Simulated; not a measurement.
## Charge state −1 of Cl_i (8-fold void) in SrCl2 (Fm-3m)

One charge state (−1) of a self-interstitial in SrCl2 (Fm-3m), run in a cell of 54 host atoms with 1 Cl put in.

Program: an electronic-structure code. Level of theory: plane-wave PAW DFT, PBEsol; relaxation and single points of a defect supercell at fixed charge in a uniform background. Results are calculated unless marked as measured.

## 1. Set-up

The cell holds 55 atoms: 18 Sr and 37 Cl. Its edges and angles: a = 9.769 Å, b = 14.653 Å, c = 14.653 Å, α = 60.0°, β = 60.0°, γ = 60.0°. It derives from SrCl2 (space group Fm-3m). Nearest the centre at fractional (0.250, 0.833, 0.167): Cl55 at 0.00 Å, Cl11 at 2.99 Å, Cl24 at 2.99 Å, Cl20 at 2.99 Å, Cl48 at 2.99 Å, Cl21 at 2.99 Å, Cl47 at 2.99 Å, Cl3 at 2.99 Å. The cell carries charge −1.

Coordinates:

```xyz
55
Lattice="0.0000 6.9077 6.9077 10.3615 0.0000 10.3615 10.3615 10.3615 0.0000" Properties=species:S:1:pos:R:3 pbc="T T T"
Sr    0.0000    0.0000    0.0000
Cl    5.1807    5.1807    5.1807
Cl    1.7269    1.7269    1.7269
Sr    3.4538    3.4538    0.0000
Cl    8.6346    8.6346    5.1807
Cl    5.1807    5.1807    1.7269
Sr    6.9077    6.9077    0.0000
Cl   12.0884   12.0884    5.1807
Cl    8.6346    8.6346    1.7269
Sr    3.4538    0.0000    3.4538
Cl    8.6346    5.1807    8.6346
Cl    5.1807    1.7269    5.1807
Sr    6.9077    3.4538    3.4538
Cl   12.0884    8.6346    8.6346
Cl    8.6346    5.1807    5.1807
Sr   10.3615    6.9077    3.4538
Cl   15.5422   12.0884    8.6346
Cl   12.0884    8.6346    5.1807
Sr    6.9077    0.0000    6.9077
Cl   12.0884    5.1807   12.0884
Cl    8.6346    1.7269    8.6346
Sr   10.3615    3.4538    6.9077
Cl   15.5422    8.6346   12.0884
Cl   12.0884    5.1807    8.6346
Sr   13.8153    6.9077    6.9077
Cl   18.9961   12.0884   12.0884
Cl   15.5422    8.6346    8.6346
Sr    0.0000    3.4538    3.4538
Cl    5.1807    8.6346    8.6346
Cl    1.7269    5.1807    5.1807
Sr    3.4538    6.9077    3.4538
Cl    8.6346   12.0884    8.6346
Cl    5.1807    8.6346    5.1807
Sr    6.9077   10.3615    3.4538
Cl   12.0884   15.5422    8.6346
Cl    8.6346   12.0884    5.1807
Sr    3.4538    3.4538    6.9077
Cl    8.6346    8.6346   12.0884
Cl    5.1807    5.1807    8.6346
Sr    6.9077    6.9077    6.9077
Cl   12.0884   12.0884   12.0884
Cl    8.6346    8.6346    8.6346
Sr   10.3615   10.3615    6.9077
Cl   15.5422   15.5422   12.0884
Cl   12.0884   12.0884    8.6346
Sr    6.9077    3.4538   10.3615
Cl   12.0884    8.6346   15.5422
Cl    8.6346    5.1807   12.0884
Sr   10.3615    6.9077   10.3615
Cl   15.5422   12.0884   15.5422
Cl   12.0884    8.6346   12.0884
Sr   13.8153   10.3615   10.3615
Cl   18.9961   15.5422   15.5422
Cl   15.5422   12.0884   12.0884
Cl   10.3615    3.4538   10.3615
```

The host's dielectric constants go in as inputs: 3.02 for the electrons alone, 7.80 with the ions, from a response run on this crystal (DFPT, PBEsol) at that run's own cell.

The cell's shortest repeat is 9.8 Å.

## 2. Relaxing the atoms, PBEsol

Each atom starts 0.05 Å or so off its site in a random direction: a symmetric start keeps its symmetry, and would miss off-centre moves and Jahn–Teller distortions. Forces are taken at one point at (¼, ¼, ¼). The cell holds 1 electron more than the neutral one, with a uniform background that keeps it neutral on the whole.

Input file qm1.relax/input.yaml:

```yaml
crystal:
  lattice:
    - [0.0, 3.45382961, 3.45382961]
    - [3.45382961, 0.0, 3.45382961]
    - [3.45382961, 3.45382961, 0.0]
  atoms:
    - { symbol: Sr, position: [0.0, 0.0, 0.0] }
    - { symbol: Cl, position: [0.75, 0.75, 0.75] }
    - { symbol: Cl, position: [0.25, 0.25, 0.25] }
  supercell: [2, 3, 3]
  defects:
    - { interstitial: { symbol: Cl, position: [0.25, 0.833333, 0.166667] } }
total_charge: -1
basis:
  ecutwfc: 420
  xc_grid: 2
hamiltonian:
  xc: pbesol
kpoints:
  mp_grid: { grid: [1, 1, 1], shift: [0.25, 0.25, 0.25] }
scf:
  occupations: { method: fixed }
  max_iter: 80
output:
  forces: true
  charged_corrections: { epsilon: 3.02, static_epsilon: 7.8 }
relax:
  f_tol: 0.02
  max_steps: 80
  random_displacement: { amplitude: 0.05, seed: 4984 }
checkpoint:
  write: "../qm1.relax.run"
  compress: false
  write_wavefunctions: true
  write_every: 100000
```

Started as:

```bash
$ dft run input.yaml --threads 4 --pin off --max-ram 7536MiB --backend cpu --events-out ev --progress --plain --runs-dir out
```

Numbers of over 12 decimals in the logs are rounded to 6 here.

What it wrote:

```text
[... repeated set-up lines and file paths are left out, and long positions are rounded to six places ...]
Engine: dft, aarch64-unknown-linux-gnu
Pseudopotentials: kind: paw
Pseudopotential: Sr, paw, valence charge 10, recommended cutoff 420 eV (normal), Sr.paw
Pseudopotential: Cl, paw, valence charge 7, recommended cutoff 420 eV (normal), Cl.paw
Functional definition: PBEsol
  exchange = pbesol_x
  correlation = pbesol_c
Crystal: 55 atoms, lattice volume = 1483.219 Å³
Basis set: ecut = 420 eV, 29085 PW (Γ), exchange–correlation on 144×200×200 points (8 copies of the dense FFT grid, shifted against one another)
Bands: 275, of which v1, the nominal top of the filled ones, is band 220 counted from 1 (219 counted from 0)
Symmetry: 1 space group operations
k-points: 1
Non-local potential: Sr, projectors of the file, l = 0: 3, l = 1: 2, l = 2: 2
Non-local potential: Cl, projectors of the file, l = 0: 2, l = 1: 2, l = 2: 2
PAW form: soft (Blöchl's): semilocal exchange-correlation on the pseudo side does not see the compensation charge
PAW frozen core: Sr, regenerated for the run's functional, and the local potential with it (the file was generated under x = pbe(κ = 0.804, μ = 0.219515), c = pbe(β = 0.066725))
PAW frozen core: Cl, regenerated for the run's functional, and the local potential with it (the file was generated under x = pbe(κ = 0.804, μ = 0.219515), c = pbe(β = 0.066725))
PAW one-centre angular grid: Sr, 110 points (default); XC on 64 Gauss nodes
PAW one-centre angular grid: Cl, 110 points (default); XC on 64 Gauss nodes
Initial density: superposition of atomic densities (neutral atoms scaled as one to the charged cell's electrons: chi_scale 0, normalization atom), corrected by the library's trained network
Initial wavefunctions: pseudopotential atomic-orbital guess
Functional: x = pbesol(κ = 0.804, μ = 0.123457), c = pbesol(β = 0.046)
SCF iter   1: F=—  HF=-102238.901663 eV  |F-HF|=—  |Δ(HF+E_count)|=         —  Δρ=5.07e-3  dr2=5.63e-1  ethr=1.77e-3  ⟨swp⟩=7.0  Hψ=1202  notcnv=0  defer=52
preconditioner: auto → Resta (q_TF=auto, 2.228 Å⁻¹)  ε∞=2.9  [insulator: Δε(μ)=3.672 eV  Ē_g=14.038 eV  n_scr=280 (ndim 8)  ℏωp=19.4 eV  f_vac=0.083  ε∞_Penn≈2.9]
SCF iter   2: F=—  HF=-102238.744222 eV  |F-HF|=—  |Δ(HF+E_count)|=   1.57e-1  Δρ=1.88e-3  dr2=7.17e-2  ethr=1.28e-4  ⟨swp⟩=4.0  Hψ=411  notcnv=0  defer=53
SCF iter   3: F=—  HF=-102238.735781 eV  |F-HF|=—  |Δ(HF+E_count)|=   8.44e-3  Δρ=5.74e-4  dr2=5.08e-3  ethr=1.63e-5  ⟨swp⟩=4.0  Hψ=381  notcnv=0  defer=53
SCF iter   4: F=—  HF=-102238.740309 eV  |F-HF|=—  |Δ(HF+E_count)|=   4.53e-3  Δρ=1.13e-4  dr2=2.81e-4  ethr=1.15e-6  ⟨swp⟩=3.0  Hψ=480  notcnv=0  defer=53
SCF iter   5: F=—  HF=-102238.740940 eV  |F-HF|=—  |Δ(HF+E_count)|=   6.32e-4  Δρ=3.95e-5  dr2=3.43e-5  ethr=6.39e-8  ⟨swp⟩=2.0  Hψ=438  notcnv=0  defer=53
SCF iter   6: F=-102238.741019 eV  HF=-102238.741007 eV  |F-HF|=1.22e-5  |Δ(HF+E_count)|=   6.65e-5  Δρ=1.56e-5  dr2=7.88e-6  ethr=2.27e-9  ⟨swp⟩=6.0  Hψ=927  notcnv=0
SCF 1 converged in 6 iterations: F = -102238.741019 eV  dr2 = 7.88e-6
  greatest PAW one-centre occupation: 0.986 electrons in one spin orbital (limit 2), on the Sr atom at site 30 (counted from 0), in its partial waves of l = 0
relax step   1: F+E_penalty+E_count = -102238.74101914 eV  Δ(F+E_penalty+E_count) = +0.000e0 eV  max|allowed force component| = 9.566e-1 eV/Å  Δτ_max = 0.0000 Å  (6 SCF iters, dr2 threshold 1.00e-5 eV, accepted)
[... the SCF cycles and remarks between the steps are left out from here to the last step ...]
relax step   2: F+E_penalty+E_count = -102240.03414333 eV  Δ(F+E_penalty+E_count) = -1.293e0 eV  max|allowed force component| = 4.114e-1 eV/Å  Δτ_max = 0.1985 Å  (5 SCF iters, dr2 threshold 5.72e-5 eV, accepted)
relax step   3: F+E_penalty+E_count = -102240.16578464 eV  Δ(F+E_penalty+E_count) = -1.316e-1 eV  max|allowed force component| = 1.706e-2 eV/Å  Δτ_max = 0.1038 Å  (5 SCF iters, dr2 threshold 1.06e-5 eV, accepted)
iter 1 solved again at ethr=1.60e-9 eV; its pass at ethr=3.10e-3 eV (dr2=7.06e-6 eV) is discarded
SCF iter   1: F=—  HF=-102240.165770 eV  |F-HF|=—  |Δ(HF+E_count)|=         —  Δρ=1.84e-5  dr2=7.05e-6  ethr=1.60e-9  ⟨swp⟩=1.0  Hψ=731  notcnv=0  defer=53
SCF iter   2: F=—  HF=-102240.165780 eV  |F-HF|=—  |Δ(HF+E_count)|=   9.69e-6  Δρ=1.14e-5  dr2=3.22e-6  ethr=1.60e-9  ⟨swp⟩=2.0  Hψ=286  notcnv=0  defer=53
SCF iter   3: F=—  HF=-102240.165787 eV  |F-HF|=—  |Δ(HF+E_count)|=   6.60e-6  Δρ=2.04e-6  dr2=1.38e-7  ethr=7.31e-10  ⟨swp⟩=2.0  Hψ=422  notcnv=0  defer=53
SCF iter   4: F=-102240.165787 eV  HF=-102240.165787 eV  |F-HF|=4.34e-8  |Δ(HF+E_count)|=   3.86e-7  Δρ=8.17e-7  dr2=1.22e-8  ethr=2.27e-11  ⟨swp⟩=4.0  Hψ=921  notcnv=0
SCF 4 converged in 4 iterations: F = -102240.165787 eV  dr2 = 1.22e-8
relax step   4: F+E_penalty+E_count = -102240.16578704 eV  Δ(F+E_penalty+E_count) = -2.407e-6 eV  max|allowed force component| = 1.685e-2 eV/Å  Δτ_max = 0.0000 Å  (4 SCF iters, accepted)
NSCF: frozen V_eff on 1 k-points
the band table was solved once a step of the walk had ended and its energy, with any forces and stress, was formed, with the checks that follow a solve (1415 applications of the Hamiltonian). They found nothing against the state; [...]
SCF converged after 4 iterations
Free energy (F): -102240.165787 eV
Harris-Foulkes:  -102240.165787 eV  (|F-HF|=4.34e-8)
Internal energy: -102240.165787 eV  (E = F + TS)
E sigma→0 (E₀):  -102240.165787 eV
Fermi energy:    3.847361 eV
--- Per-component energies (eV) ---
  E_band       = -2500.256664
  E_kinetic    = 10402.056104
  E_local      = -21068.761579  (includes V_loc(G=0)·N_el)
  E_nonlocal   = 4731.996708
  E_hartree    = 5763.182657
  E_xc         = -7041.985911
  E_vxc        = -7439.178471  (∫ρ·V_xc dr)
  E_paw        = -71350.020624  (= ΣΔE_a)
  E_vpaw       = -652.739043  (= ΣTr[D̂ρ^β])
  E_aug_tail   = 0.003449  (compensation charges beyond the density's cutoff)
  E_ewald      = -23681.956833
  E_core_change = 5.320242  (= ΣΔE_core)
  E_smearing   = -0.000000  (= −TS)
  E_closure    = -0.000000  (closes the sum)
  E_deformation_potential = -12.022073  (in the stress; not in F)
  Σ components = -102240.165787   (vs F -102240.165787, Δ=0.00e0)
--- Forces (eV/Å), atoms counted from 1 ---
  atom   1  Sr    -0.00579993    -0.01685260    -0.00744934
  atom   2  Cl     0.00444654    -0.00041263     0.00168003
  atom   3  Cl    -0.00386257     0.00284197    -0.00675524
  [... 7 atoms left out ...]
  atom  11  Cl     0.00704868    -0.00042336     0.00296699
  [... 8 atoms left out ...]
  atom  20  Cl    -0.01117764    -0.00568081    -0.00440363
  atom  21  Cl     0.01313436     0.00727377     0.00614470
  [... 2 atoms left out ...]
  atom  24  Cl    -0.00473768    -0.00669432     0.00473580
  [... 1 atom left out ...]
  atom  26  Cl     0.00522408     0.00635503    -0.00600344
  [... 20 atoms left out ...]
  atom  47  Cl    -0.00736323     0.00795927     0.00963524
  atom  48  Cl     0.01145002    -0.00579147    -0.00620854
  atom  49  Sr     0.00739276     0.00142572     0.00740457
  [... 5 atoms left out ...]
  atom  55  Cl    -0.00289735     0.00109645    -0.00192507
  max |Σ_I F_I| component: 3.60e-5 eV/Å
--- Charged-cell corrections in eV (Makov–Payne, q = -1.000 e, ε = 7.800) ---
  F (periodic)     = -102240.165787  (uncorrected; the corrections below are reported, never added to it)
  E_corr1          = +0.226979  (monopole, q²α_M/2εL)
  F Makov-Payne    = -102239.938808  (F + E_corr1; no measured alignment; for a localised charge, not one spread in a band: unchecked)
  no potential alignment in this run, which stands beside a crystal: run the host's input off dft write-host-input, and read the two finished runs by dft place-levels (neither reads a slab, a wire or a sheet, whose cell leaves a vacuum)
--- Band table (eV) ---
  k-point 0: bands = ["-29.3050", "-29.3047", "-29.2914", "-29.2900", [... 267 left out ...] "10.7852", "10.8371", "10.8650", "10.9620"]
--- Relaxed structure (4 steps of the walk, 4 accepted, 0 SCFs on fresh bases) ---
  F+E_penalty+E_count = -102240.16578704 eV   max|allowed force component| = 1.685e-2 eV/Å
  atoms:
    - { symbol: Sr, position: [0.010028, -0.007711, 0.008120] }
    - { symbol: Cl, position: [0.371950, 0.251204, 0.250485] }
    - { symbol: Cl, position: [0.117045, 0.099634, 0.077503] }
    [... 7 atoms left out ...]
    - { symbol: Cl, position: [0.381334, 0.567972, 0.255859] }
    [... 8 atoms left out ...]
    - { symbol: Cl, position: [0.381777, 0.921596, 0.255543] }
    - { symbol: Cl, position: [0.116668, 0.744609, 0.078276] }
    [... 2 atoms left out ...]
    - { symbol: Cl, position: [0.117140, 0.743952, 0.432400] }
    [... 1 atom left out ...]
    - { symbol: Cl, position: [0.381836, 0.923133, 0.900631] }
    [... 20 atoms left out ...]
    - { symbol: Cl, position: [0.850037, 0.921264, 0.255315] }
    - { symbol: Cl, position: [0.647593, 0.745240, 0.078745] }
    - { symbol: Sr, position: [0.489570, 0.673689, 0.326390] }
    [... 5 atoms left out ...]
    - { symbol: Cl, position: [0.248433, 0.834196, 0.166240] }
```

The job ended after 67 s (4 threads of Arm Neoverse V1, shared host; peak memory 2.4 GiB; 4.3 min of CPU time).

The steps of the relaxation:

| step | energy less that of the first step (eV) | largest force component (eV/Å) |
| --- | --- | --- |
| 1 | 0.0000 | 0.9566 |
| 2 | -1.2931 | 0.4114 |
| 3 | -1.4248 | 0.0171 |
| 4 | -1.4248 | 0.0169 |

The atoms that moved most (Å, from the sites as typed, ahead of the random displacement, the mean shift of all atoms taken out):

| atom | dx | dy | dz | length |
| --- | --- | --- | --- | --- |
| Sr4 | -0.209 | 0.005 | 0.005 | 0.209 |
| Sr46 | 0.207 | -0.009 | -0.004 | 0.207 |
| Cl26 | -0.102 | -0.114 | 0.118 | 0.194 |
| Cl3 | 0.105 | -0.110 | 0.118 | 0.193 |
| Cl47 | 0.100 | -0.112 | -0.121 | 0.193 |
| Cl21 | -0.111 | -0.105 | -0.109 | 0.188 |
| Cl48 | -0.100 | 0.114 | 0.111 | 0.188 |
| Cl24 | 0.097 | 0.114 | -0.113 | 0.187 |

The largest force component ends at 0.0169 eV/Å, within the tolerance of 0.02 eV/Å. The energy fell by 1.42 eV, counted from the randomly displaced start.

Neighbours of Cl55 at the end:

| atom | distance (Å) |
| --- | --- |
| Cl21 | 3.175 |
| Cl3 | 3.176 |
| Cl20 | 3.178 |
| Cl47 | 3.178 |
| Cl26 | 3.178 |
| Cl48 | 3.184 |
| Cl24 | 3.185 |
| Cl11 | 3.185 |
| Sr4 | 3.243 |

(Part 1 of 2 ends here.)

[Logs are printed without paths, hosts, clocks, repeated set-up lines and the standing remarks that a program may print on its own settings, such as how far it seeks lower states.]

[Hosts, paths, dates, database ids (printed as entryN), source tags and the programs' standing remarks are cut or masked in the printed files.]

[A defect's name tells the site on which it was built; relaxed atoms can leave that site.]

[For some hosts the program warned that the k-mesh of the response run may be too coarse for force constants and the static dielectric constant; such warnings are not shown here.]
